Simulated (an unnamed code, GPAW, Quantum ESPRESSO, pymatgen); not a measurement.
# FeSe2 (Ferroselite): is the PBEsol cell converged?

The experiment: a structure determination of FeSe2 (Ferroselite) (doi:10.3390/cryst8070289, 2018; from the Crystallography Open Database) gives coordinates of symmetry Pnnm and, in the standard setting, a = 4.8040 Å, b = 5.7810 Å, c = 3.5817 Å; the temperature isn't stated. Of 2 other database entries left by a screen for date, conditions and known doubts (one for each paper, copies merged, outliers from papers on other subjects dropped), 2 agree within 0.3 % on the edges; their volumes differ by 0.0 to +0.2 %. The paper may order the axes otherwise. The calculations give a static lattice, without the thermal and zero-point expansion that the measured cell holds, so a cell somewhat smaller than measured can be the better one. Before PBEsol is judged against this, how far do numerical settings and the program move its result?

Program: the unnamed code. Level of theory: plane-wave DFT, scalar-relativistic, without spin-orbit coupling; levels PBEsol, program as each step says. Results are calculated unless marked as measured.

## 1. The structure

It takes space group Pnnm (No. 58, orthorhombic). The conventional cell has a = 4.804 Å, b = 5.781 Å, c = 3.582 Å, α = 90.00°, β = 90.00°, γ = 90.00°. Nearest to Fe lie 6 Se at 2.37 to 2.38 Å. Se has 3 Fe at 2.37 to 2.38 Å and 1 Se at 2.55 Å nearest. Farther neighbours and most contacts between anions are not listed.

## 2. PBEsol, the base run

The work starts with PBEsol at the base settings of this series. The cutoff is 420 eV.

input.yaml reads:

```yaml
crystal:
  lattice:
    - [4.804, 0.0, 0.0]
    - [0.0, 5.781, 0.0]
    - [0.0, 0.0, 3.5817]
  atoms:
    - { symbol: Fe, position: [0.0, 0.0, 0.0], spin: 3.0 }
    - { symbol: Fe, position: [0.5, 0.5, 0.5], spin: 3.0 }
    - { symbol: Se, position: [0.2135, 0.3692, 0.0] }
    - { symbol: Se, position: [0.7865, 0.6308, 0.0] }
    - { symbol: Se, position: [0.7135, 0.1308, 0.5] }
    - { symbol: Se, position: [0.2865, 0.8692, 0.5] }
magnetization:
  spin_polarized: true
kpoints:
  mp_grid: { grid: [6, 5, 8] }
scf:
  occupations: { method: fermi_dirac, width: 0.05 }
hamiltonian:
  xc: pbesol
  pseudopotentials: { kind: paw, paw: { folder: soft_1 }, xc_functional: pbe }
relax:
  f_tol: 0.01
  max_steps: 60
  cell: { stress_tol: 0.02 }
output:
  forces: true
  stress: true
  write_density: true
  write_potential: true
  elf: true
  volumetric_format: npy
```

On the command line:

```console
dft run input.yaml --threads 4 --pin off --max-ram 10240MiB --backend cpu --events-out ev --progress --plain --runs-dir out
```

Numbers of over 12 decimals in the logs are rounded to 6 here.

The program printed:

```text
Engine: dft, x86_64-unknown-linux-gnu
Pseudopotentials: kind: paw
Pseudopotential: Fe, paw, valence charge 16, recommended cutoff 420 eV (normal), soft_1/Fe.paw
Pseudopotential: Se, paw, valence charge 16, recommended cutoff 420 eV (normal), soft_1/Se.paw
Functional definition: PBEsol
  exchange = pbesol_x
  correlation = pbesol_c
Crystal: 6 atoms, lattice volume = 99.471 Å³
Basis set: ecut = 420 eV, 1925 PW (Γ), exchange–correlation on 72×80×48 points (8 copies of the dense FFT grid, shifted against one another)
Bands: 62, of which v1, the nominal top of the filled ones, is band 48 counted from 1 (47 counted from 0)
Symmetry: 8 space group operations
Space group: Pnnm (ITA 58), of the structure as read, at distance tolerance 4.6e-5 Å
Magnetic group: BNS 58.393 (UNI 491), of the structure as read, at distance tolerance 4.6e-5 Å
k-points: 60 of 240
Non-local potential: Fe, projectors of the file, l = 0: 3, l = 1: 2, l = 2: 3, l = 3: 1
Non-local potential: Se, projectors of the file, l = 0: 2, l = 1: 2, l = 2: 3, l = 3: 1
PAW form: soft (Blöchl's): semilocal exchange-correlation on the pseudo side does not see the compensation charge
PAW frozen core: Fe, regenerated for the run's functional, and the local potential with it (the file was generated under x = pbe(κ = 0.804, μ = 0.219515), c = pbe(β = 0.066725))
PAW frozen core: Se, regenerated for the run's functional, and the local potential with it (the file was generated under x = pbe(κ = 0.804, μ = 0.219515), c = pbe(β = 0.066725))
PAW one-centre angular grid: Fe, 590 points (default); XC on 64 Gauss nodes
PAW one-centre angular grid: Se, 590 points (default); XC on 64 Gauss nodes
Initial density: superposition of atomic densities (chi_scale 0.1, normalization cell, long waves kept (reshape's long-wave potential 0.00 eV rms))
Starting moments: Σ|m| = 6 μB on 2 of 6 sites
Initial wavefunctions: pseudopotential atomic-orbital guess
Functional: x = pbesol(κ = 0.804, μ = 0.123457), c = pbesol(β = 0.046)
SCF iter   1: F=—  HF=-30592.862891 eV  |F-HF|=—  |Δ(HF+E_count)|=         —  Δρ=5.38e-2 (↑2.69e-2 ↓5.38e-2)  dr2=8.39e0  dr2_m=4.20e-1  M=4.042 μB ∫|m|=5.308 μB  β_m=0.30  ethr=3.10e-3  ⟨swp⟩=5.8  Hψ=25682  notcnv=0  defer=15
Mixer restart at iter 1: flushing history
preconditioner: auto → Kerker (q_TF=auto, 2.712 Å⁻¹)  [metal: Δε(μ)=0.011 eV  Ē_g=10.465 eV  σ=0.050 eV  W_gap=0.06  n_scr=34 (ndim 8)  ℏωp=23.5 eV  f_vac=0.000  D(μ)=7.81/eV (n_scr^D=86)]
spin=Collinear: Kerker preconditioning applied to the charge; magnetization (m = ρ↑ − ρ↓) channel mixes plain (no charge-response kernel on spin).
SCF iter   2: F=—  HF=-30594.876892 eV  |F-HF|=—  |Δ(HF+E_count)|=    2.01e0  Δρ=4.17e-2 (↑2.39e-2 ↓4.17e-2)  dr2=4.31e0  dr2_m=5.00e-1  M=3.767 μB ∫|m|=5.065 μB  β_m=0.62  ethr=3.10e-3  ⟨swp⟩=3.0  Hψ=11264  notcnv=0  defer=715
SCF iter   3: F=—  HF=-30596.378367 eV  |F-HF|=—  |Δ(HF+E_count)|=    1.50e0  Δρ=4.17e-2 (↑9.58e-3 ↓4.17e-2)  dr2=2.85e0  dr2_m=4.44e-1  M=2.804 μB ∫|m|=4.189 μB  β_m=0.32  ethr=3.10e-3  ⟨swp⟩=2.9  Hψ=10649  notcnv=0  defer=716
SCF iter   4: F=—  HF=-30596.108898 eV  |F-HF|=—  |Δ(HF+E_count)|=   2.69e-1  Δρ=3.68e-2 (↑3.68e-2 ↓1.33e-2)  dr2=5.05e-1  dr2_m=4.76e-1  M=1.962 μB ∫|m|=3.360 μB  β_m=0.82  ethr=2.97e-3  ⟨swp⟩=3.0  Hψ=11606  notcnv=0  defer=733
SCF iter   5: F=—  HF=-30596.862863 eV  |F-HF|=—  |Δ(HF+E_count)|=   7.54e-1  Δρ=2.67e-2 (↑2.67e-2 ↓1.19e-2)  dr2=2.02e-1  dr2_m=3.25e-1  M=1.034 μB ∫|m|=2.386 μB  β_m=0.46  ethr=5.26e-4  ⟨swp⟩=3.5  Hψ=15861  notcnv=0  defer=722
SCF iter   6: F=—  HF=-30597.331696 eV  |F-HF|=—  |Δ(HF+E_count)|=         —  Δρ=3.96e-2 (↑3.85e-2 ↓3.96e-2)  dr2=1.57e-2  dr2_m=1.38e0  M=0.002 μB ∫|m|=0.236 μB  β_m=1.00  ethr=2.10e-4  ⟨swp⟩=3.2  Hψ=15054  notcnv=0  defer=722
Mixer restart at iter 6: flushing history
SCF iter   7: F=—  HF=-30597.251823 eV  |F-HF|=—  |Δ(HF+E_count)|=   7.99e-2  Δρ=1.42e-2 (↑7.93e-3 ↓1.42e-2)  dr2=5.06e-1  dr2_m=9.25e-3  M=0.001 μB ∫|m|=0.070 μB  β_m=0.91  ethr=5.21e-5  ⟨swp⟩=2.8  Hψ=15462  notcnv=0  defer=704
SCF iter   8: F=—  HF=-30597.407134 eV  |F-HF|=—  |Δ(HF+E_count)|=   1.55e-1  Δρ=1.40e-2 (↑1.40e-2 ↓1.18e-2)  dr2=3.78e-1  dr2_m=1.23e-3  M=0.000 μB ∫|m|=0.021 μB  β_m=0.60  ethr=5.21e-5  ⟨swp⟩=4.0  Hψ=17413  notcnv=0  defer=704
SCF iter   9: F=—  HF=-30597.270163 eV  |F-HF|=—  |Δ(HF+E_count)|=   1.37e-1  Δρ=1.94e-3 (↑1.94e-3 ↓1.65e-3)  dr2=1.25e-2  dr2_m=9.15e-4  M=0.000 μB ∫|m|=0.020 μB  β_m=0.81  ethr=5.21e-5  ⟨swp⟩=3.1  Hψ=16214  notcnv=0  defer=746
SCF iter  10: F=—  HF=-30597.262741 eV  |F-HF|=—  |Δ(HF+E_count)|=   7.42e-3  Δρ=1.97e-3 (↑1.97e-3 ↓1.73e-3)  dr2=9.23e-3  dr2_m=1.40e-5  M=0.000 μB ∫|m|=0.002 μB  β_m=0.90  ethr=1.30e-5  ⟨swp⟩=2.0  Hψ=10603  notcnv=0  defer=746
SCF iter  11: F=—  HF=-30597.265632 eV  |F-HF|=—  |Δ(HF+E_count)|=   2.89e-3  Δρ=1.04e-3 (↑1.04e-3 ↓8.77e-4)  dr2=2.84e-3  dr2_m=5.90e-6  M=0.000 μB ∫|m|=0.002 μB  β_m=0.85  ethr=9.62e-6  ⟨swp⟩=2.0  Hψ=12945  notcnv=0  defer=746
SCF iter  12: F=—  HF=-30597.265519 eV  |F-HF|=—  |Δ(HF+E_count)|=   1.13e-4  Δρ=1.33e-4 (↑8.89e-5 ↓1.33e-4)  dr2=2.36e-5  dr2_m=8.10e-6  M=0.000 μB ∫|m|=0.002 μB  β_m=0.93  ethr=2.95e-6  ⟨swp⟩=2.6  Hψ=13780  notcnv=0  defer=746
[...]
relax step   1: F+E_penalty+E_count = -30597.26552704 eV  Δ(F+E_penalty+E_count) = +0.000e0 eV  max|allowed force component| = 3.269e-1 eV/Å  Δτ_max = 0.0000 Å  P = -5.579 GPa  Ω = 99.471 Å³  (17 SCF iters, dr2 threshold 1.00e-7 eV, accepted)
[...]
relax step   2: F+E_penalty+E_count = -30597.35955354 eV  Δ(F+E_penalty+E_count) = -9.403e-2 eV  max|allowed force component| = 7.805e-2 eV/Å  Δτ_max = 0.0238 Å  P = -0.925 GPa  Ω = 95.875 Å³  energy of the carried Pulay correction = +1.419e-3 eV  (8 SCF iters, dr2 threshold 6.00e-7 eV, accepted)
[...]
relax step   3: F+E_penalty+E_count = -30597.36377969 eV  Δ(F+E_penalty+E_count) = -4.226e-3 eV  max|allowed force component| = 2.521e-2 eV/Å  Δτ_max = 0.0086 Å  P = +0.301 GPa  Ω = 95.035 Å³  energy of the carried Pulay correction = +1.757e-3 eV  (9 SCF iters, dr2 threshold 6.00e-7 eV, accepted)
[...]
relax step   4: F+E_penalty+E_count = -30597.36445482 eV  Δ(F+E_penalty+E_count) = -6.751e-4 eV  max|allowed force component| = 7.792e-3 eV/Å  Δτ_max = 0.0044 Å  P = +0.047 GPa  Ω = 95.239 Å³  energy of the carried Pulay correction = +1.675e-3 eV  (7 SCF iters, dr2 threshold 6.00e-7 eV, accepted)
[...]
relax step   5: F+E_penalty+E_count = -30597.36454442 eV  Δ(F+E_penalty+E_count) = -8.960e-5 eV  max|allowed force component| = 2.348e-3 eV/Å  Δτ_max = 0.0008 Å  P = -0.015 GPa  Ω = 95.271 Å³  energy of the carried Pulay correction = +1.662e-3 eV  (6 SCF iters, dr2 threshold 1.52e-7 eV, accepted)
[...]
relax step   6: F+E_penalty+E_count = -30597.36455109 eV  Δ(F+E_penalty+E_count) = -6.666e-6 eV  max|allowed force component| = 3.258e-4 eV/Å  Δτ_max = 0.0002 Å  P = +0.001 GPa  Ω = 95.262 Å³  energy of the carried Pulay correction = +1.666e-3 eV  (7 SCF iters, dr2 threshold 2.55e-9 eV, accepted)
[...]
relax step   7: F+E_penalty+E_count = -30597.36286583 eV  Δ(F+E_penalty+E_count) = +1.685e-3 eV  max|allowed force component| = 4.451e-4 eV/Å  Δτ_max = 0.0000 Å  P = +0.004 GPa  Ω = 95.262 Å³  stress off target by 5.65e-3 GPa  SCF on the basis re-selected at this cell (its energy is not comparable with the rows above)  (11 SCF iters)
basis re-selected at this cell: Δ(F+E_penalty+E_count) = +1.685e-3 eV, ΔP = +0.003 GPa vs the last step (what re-selecting the basis moved, of the pressure what is left beyond the Pulay correction that the steps carried, after the strain that the cell walked since its last selection, with what the two solves' SCF thresholds leave and, on support functions, any second-order correction that the steps lacked; it is no measure of the basis error at this ecutwfc). The dense FFT grid was sized anew with the basis: this SCF ran on 32×40×24 points, the steps before it on 36×40×24, so part of this shift can come from that change (see relax.cell in the input reference). [rest of the remark cut]
SCF converged after 11 iterations
Magnetization: 0.0000 μB (48.0000 up, 48.0000 down)
Absolute magnetization: 0.0000 μB (∫|ρ↑−ρ↓|, with the PAW one-centre terms)
Spin contamination: 0.0000 ħ² per cell (⟨S²⟩ above its minimum at these occupations)
Per-site moments (μB) at R_I (Å): [(1.904961316144767e-11, 0.960268), (1.9049339367329246e-11, 0.960268), (-4.047684485366593e-12, 0.960268), (-4.0473277924476215e-12, 0.960268), (-4.0472172740934305e-12, 0.960268), (-4.04753723809159e-12, 0.960268)]
Free energy (F): -30597.362866 eV
Harris-Foulkes:  -30597.362866 eV  (|F-HF|=2.18e-11)
Internal energy: -30597.362202 eV  (E = F + TS)
E sigma→0 (E₀):  -30597.362534 eV
Entropy (-TS):   -0.000664 eV (-0.111 meV/atom)
Fermi energy:    14.029152 eV
--- Per-component energies (eV) ---
  E_band       = -1796.620453
  E_kinetic    = 1119.745493
  E_local      = -14111.192809  (includes V_loc(G=0)·N_el)
  E_nonlocal   = -827.455499
  E_hartree    = 7041.978014
  E_xc         = -564.030727
  E_vxc        = -653.028464  (∫ρ·V_xc dr)
  E_paw        = -11048.039809  (= ΣΔE_a)
  E_vpaw       = -1408.641653  (= ΣTr[D̂ρ^β])
  E_aug_tail   = -0.003423  (compensation charges beyond the density's cutoff)
  E_ewald      = -12212.755653
  E_core_change = 4.392211  (= ΣΔE_core)
  E_smearing   = -0.000664  (= −TS)
  E_closure    = 0.000000  (closes the sum)
  Σ components = -30597.362866   (vs F -30597.362866, Δ=0.00e0)
--- Forces (eV/Å), atoms counted from 1 ---
  atom   1  Fe     0.00000000    -0.00000000     0.00000000
  atom   2  Fe     0.00000000     0.00000000     0.00000000
  atom   3  Se    -0.00002787    -0.00044509    -0.00000000
  atom   4  Se     0.00002787     0.00044509     0.00000000
  atom   5  Se    -0.00002787     0.00044509    -0.00000000
  atom   6  Se     0.00002787    -0.00044509     0.00000000
  max |Σ_I F_I| component: 6.31e-30 eV/Å
--- Stress (GPa, compression-positive) ---
        0.004036       0.000000      -0.000000
        0.000000       0.001863      -0.000000
       -0.000000      -0.000000       0.005651
  P = ⅓ Tr σ = 0.0039 GPa (0.039 kbar)
--- Band table (eV; the first three rows and the last of 120) ---
  k-point 0 ↑: bands = [... 44 lower, 12.9060, 12.9233, 13.1100, 13.3757, 14.7225, 14.9402, 16.4746, 16.7086, ... 10 higher]
  k-point 1 ↑: bands = [... 44 lower, 12.7837, 12.8442, 13.5060, 13.6283, 14.8053, 14.9708, 16.0383, 16.4998, ... 10 higher]
  k-point 2 ↑: bands = [... 44 lower, 12.7370, 12.8869, 13.5956, 13.6736, 14.9800, 15.0158, 15.0321, 16.0980, ... 10 higher]
  k-point 59 ↓: bands = [... 44 lower, 13.1645, 13.1645, 13.2698, 13.2698, 14.9550, 14.9550, 15.3430, 15.3430, ... 10 higher]
--- Relaxed structure (6 steps of the walk, 6 accepted, 1 SCFs on fresh bases) ---
  F+E_penalty+E_count = -30597.36286583 eV   max|allowed force component| = 4.451e-4 eV/Å   (the final SCF, on the basis selected at the relaxed cell)
  cell:  # Å, volume = 95.2617 Å³
    - [4.721791, 0, 0]
    - [0, 5.688902, -8.278798355498383e-18]
    - [0, -5.129246163274271e-18, 3.546360]
  atoms:
    - { symbol: Fe, position: [1.2788951521130705e-19, 0, 0] }
    - { symbol: Fe, position: [0.5, 0.5, 0.5] }
    - { symbol: Se, position: [0.218831, 0.366686, -2.2524668255476117e-19] }
    - { symbol: Se, position: [0.781169, 0.633314, 2.2524668255476175e-19] }
    - { symbol: Se, position: [0.718831, 0.133314, 0.5] }
    - { symbol: Se, position: [0.281169, 0.866686, 0.5] }
```

Wall time 27 s (4 threads of AMD EPYC 9R45 (Zen 5), shared host); peak memory 0.92 GiB.

The PAW files were generated with PBE; the program regenerates their frozen core and local potential for this functional.

Relaxation path:

```csv
step,energy less that of the first step (eV),largest force component (eV/Å),pressure (GPa),volume (Å³)
1,0.0000,0.3269,-5.58,99.47
2,-0.0940,0.0781,-0.93,95.87
3,-0.0983,0.0252,0.30,95.04
4,-0.0989,0.0078,0.05,95.24
5,-0.0990,0.0023,-0.01,95.27
6,-0.0990,0.0003,0.00,95.26
7*,-0.0973,0.0004,0.00,95.26
```

Relaxation steps marked * repeat the geometry before them on a plane-wave basis chosen anew for their cell, so energy and pressure can jump there.

The run keeps the 8 symmetry operations that it works with, so distortions that break them were not tested.

```csv
"conventional cell, symmetrised",before,after,change
a (Å),4.804,4.722,-1.7 %
b (Å),5.781,5.689,-1.6 %
c (Å),3.582,3.546,-1.0 %
volume (Å³/atom),16.58,15.88,-4.2 %
```

The atoms that moved most (Å, as changes of fractional coordinates times the final cell):

```csv
atom,dx,dy,dz,length
Se4,-0.025,0.014,0.000,0.029
Se3,0.025,-0.014,0.000,0.029
Se5,0.025,0.014,0.000,0.029
Se6,-0.025,-0.014,0.000,0.029
```

The relaxed structure:

```cif
data_structure
_symmetry_space_group_name_H-M 'P 1'
_symmetry_Int_Tables_number 1
_cell_length_a 4.7218
_cell_length_b 5.6889
_cell_length_c 3.5464
_cell_angle_alpha 90.000
_cell_angle_beta 90.000
_cell_angle_gamma 90.000
_cell_volume 95.26
loop_
_atom_site_label
_atom_site_type_symbol
_atom_site_fract_x
_atom_site_fract_y
_atom_site_fract_z
_atom_site_occupancy
Fe1 Fe 0.00000 0.00000 0.00000 1
Fe2 Fe 0.50000 0.50000 0.50000 1
Se3 Se 0.21883 0.36669 0.00000 1
Se4 Se 0.78117 0.63331 0.00000 1
Se5 Se 0.71883 0.13331 0.50000 1
Se6 Se 0.28117 0.86669 0.50000 1
```

Conventional cell: a = 4.7218 Å (-1.71 %), b = 5.6889 Å (-1.59 %), c = 3.5464 Å (-0.99 %); volume 15.877 Å³ an atom; the starting moments died out.

PBEsol: volume error -4.2 %.

## 3. PBEsol, k-mesh 3×2×4

This run takes the base input with another k-mesh, to see whether the cell has converged in Brillouin-zone sampling.

Edit input.yaml of step 2 so:

```diff
@@ -15,3 +15,3 @@
 kpoints:
-  mp_grid: { grid: [6, 5, 8] }
+  mp_grid: { grid: [3, 2, 4] }
 scf:
@@ -28,5 +28 @@
   stress: true
-  write_density: true
-  write_potential: true
-  elf: true
-  volumetric_format: npy
```

The program printed:

```text
[...]
Crystal: 6 atoms, lattice volume = 99.471 Å³
Basis set: ecut = 420 eV, 1925 PW (Γ), exchange–correlation on 72×80×48 points (8 copies of the dense FFT grid, shifted against one another)
Bands: 62, of which v1, the nominal top of the filled ones, is band 48 counted from 1 (47 counted from 0)
Symmetry: 8 space group operations
[...]
- [0, -5.08749208803751e-18, 3.546678]
  atoms:
    - { symbol: Fe, position: [-1.3541242787079569e-19, 0, 0] }
    - { symbol: Fe, position: [0.5, 0.500000, 0.5] }
    - { symbol: Se, position: [0.218967, 0.367467, -1.5528319574515817e-19] }
    - { symbol: Se, position: [0.781033, 0.632533, 1.5528319574515789e-19] }
    - { symbol: Se, position: [0.718967, 0.132533, 0.5] }
    - { symbol: Se, position: [0.281033, 0.867467, 0.5] }
[key lines of the parts left out:]
SCF converged after 6 iterations
Magnetization: -0.0000 μB (48.0000 up, 48.0000 down)
Free energy (F): -30597.346480 eV
Fermi energy:    14.015450 eV
P = ⅓ Tr σ = 0.0005 GPa (0.005 kbar)
```

Elapsed: 6.8 s, on 4 threads; peak memory 0.6 GiB.

Conventional cell: a = 4.7231 Å (-1.68 %), b = 5.6896 Å (-1.58 %), c = 3.5467 Å (-0.98 %); volume 15.885 Å³ an atom; the starting moments died out.

PBEsol, k-mesh 3×2×4: volume error -4.2 %, against -4.2 % for PBEsol; the edges move by 0.03 % at most.

## 4. PBEsol, cutoff 600 eV

This run takes the base input with another plane-wave cutoff. Stress converges more slowly with the basis than energy does, so cells feel a low cutoff first.

Edit input.yaml of step 3 so:

```diff
@@ -15,3 +15,3 @@
 kpoints:
-  mp_grid: { grid: [3, 2, 4] }
+  mp_grid: { grid: [6, 5, 8] }
 scf:
@@ -28 +28,3 @@
   stress: true
+basis:
+  ecutwfc: 600
```

The program printed:

```text
[...]
Crystal: 6 atoms, lattice volume = 99.471 Å³
Basis set: ecut = 600 eV, 3331 PW (Γ), exchange–correlation on 80×96×60 points (8 copies of the dense FFT grid, shifted against one another)
Bands: 62, of which v1, the nominal top of the filled ones, is band 48 counted from 1 (47 counted from 0)
Symmetry: 8 space group operations
[...]
- [0, -5.130750427552639e-18, 3.546343]
  atoms:
    - { symbol: Fe, position: [1.203666025518184e-19, 0, 0] }
    - { symbol: Fe, position: [0.5, 0.5, 0.5] }
    - { symbol: Se, position: [0.218827, 0.366690, -2.249166134851708e-19] }
    - { symbol: Se, position: [0.781173, 0.633310, 2.2491661348517072e-19] }
    - { symbol: Se, position: [0.718827, 0.133310, 0.5] }
    - { symbol: Se, position: [0.281173, 0.866690, 0.5] }
[key lines of the parts left out:]
SCF converged after 10 iterations
Magnetization: -0.0000 μB (48.0000 up, 48.0000 down)
Free energy (F): -30597.372925 eV
Fermi energy:    14.028700 eV
P = ⅓ Tr σ = 0.0012 GPa (0.012 kbar)
```

Wall time 49 s (4 threads); peak memory 1.2 GiB; 2.7 min of CPU time.

Conventional cell: a = 4.7217 Å (-1.71 %), b = 5.6889 Å (-1.59 %), c = 3.5463 Å (-0.99 %); volume 15.876 Å³ an atom; the starting moments died out.

PBEsol, cutoff 600 eV: volume error -4.2 %, against -4.2 % for PBEsol; the edges move by 0.00 % at most.

(Part 1 of 2 ends here.)

[Logs are printed without paths, hosts, clocks, repeated set-up lines and the standing remarks that a program may print on its own settings, such as how far it seeks lower states.]

[Hosts, paths, dates, database ids (printed as entryN), source tags and the programs' standing remarks are cut or masked in the printed files.]

[Quantum ESPRESSO's closing line is left out.]

[This study's Quantum ESPRESSO runs used version 7.5.]
